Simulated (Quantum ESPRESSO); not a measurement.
## LiF (Griceite): electronic free energy of the static lattice less the lowest against volume, fitted and tested on a withheld row

System: LiF (Griceite), 1 Li and 1 F in the cell, space group Fm-3m. From the study “LiF (Griceite): phonon deformation potentials, worked out”.

Method: DFT PBE, scalar-relativistic, plane waves, GBRV ultrasoft pseudopotentials (Quantum ESPRESSO 7.5). Settings shared by all rows: cutoff 55 Ry, 12×12×12 k-mesh, fixed occupations, SCF threshold 1.00e-12 Ry.

Each row is one run; the cell is scaled evenly and the fractional positions agree within 0.0002.

The table, with one value held back (times on 4 MPI ranks of Arm Neoverse V2, shared host):

```tsv
volume (Å³/atom)	electronic free energy of the static lattice less the lowest (meV/atom)	time
7.8987	7.076	2.5 s
8.1508	1.681	2.1 s
8.4029	0.000	2.3 s
8.655	?	2.4 s
8.9071	5.718	3 s
```

Fit the rows given and predict the electronic free energy of the static lattice less the lowest at volume = 8.655 Å³/atom.

**Law.** Energy against volume follows the Birch–Murnaghan form, which is a polynomial in the Eulerian strain: second order (which fixes B′ at 4), a parabola in t = (V/8.4029)^(−2/3) − 1. In symbols, E = c0 + c1 t + c2 t², with electronic free energy of the static lattice less the lowest in meV/atom.

**Fit.** Least squares on 4 rows gives c0 = -0.0038808, c1 = 0.98037 and c2 = 3967.35.

```tsv
volume (Å³/atom)	t	computed	fit	computed − fit
7.8987	0.042115	7.076	7.0742	0.0018
8.1508	0.020515	1.681	1.6859	-0.0049
8.4029	0	0.000	-0.0039	0.0039
8.9071	-0.038103	5.718	5.7187	-0.0007
```

The slope vanishes at t = -1.24e-4, so the minimum lies at V = 8.4029 × (1 + t)^(−3/2) = 8.404 Å³/atom. There B = V d²E/dV² = (4/9)(1 + t)² (d²E/dt²) / V = 67.2 GPa.

**Prediction.** At volume = 8.655 Å³/atom, t = -0.019514, so the law predicts 1.4877 meV/atom. The computed value is 1.497 meV/atom, 0.0093 above the prediction. The row lies between fitted rows, so this is an interpolation.

[Host names and launcher messages were left out of these logs when they were recorded.]

[Logs are printed without paths, hosts, clocks, repeated set-up lines and the standing remarks that a program may print on its own settings, such as how far it seeks lower states.]

[Hosts, paths, dates, database ids (printed as entryN), source tags and the programs' standing remarks are cut or masked in the printed files.]
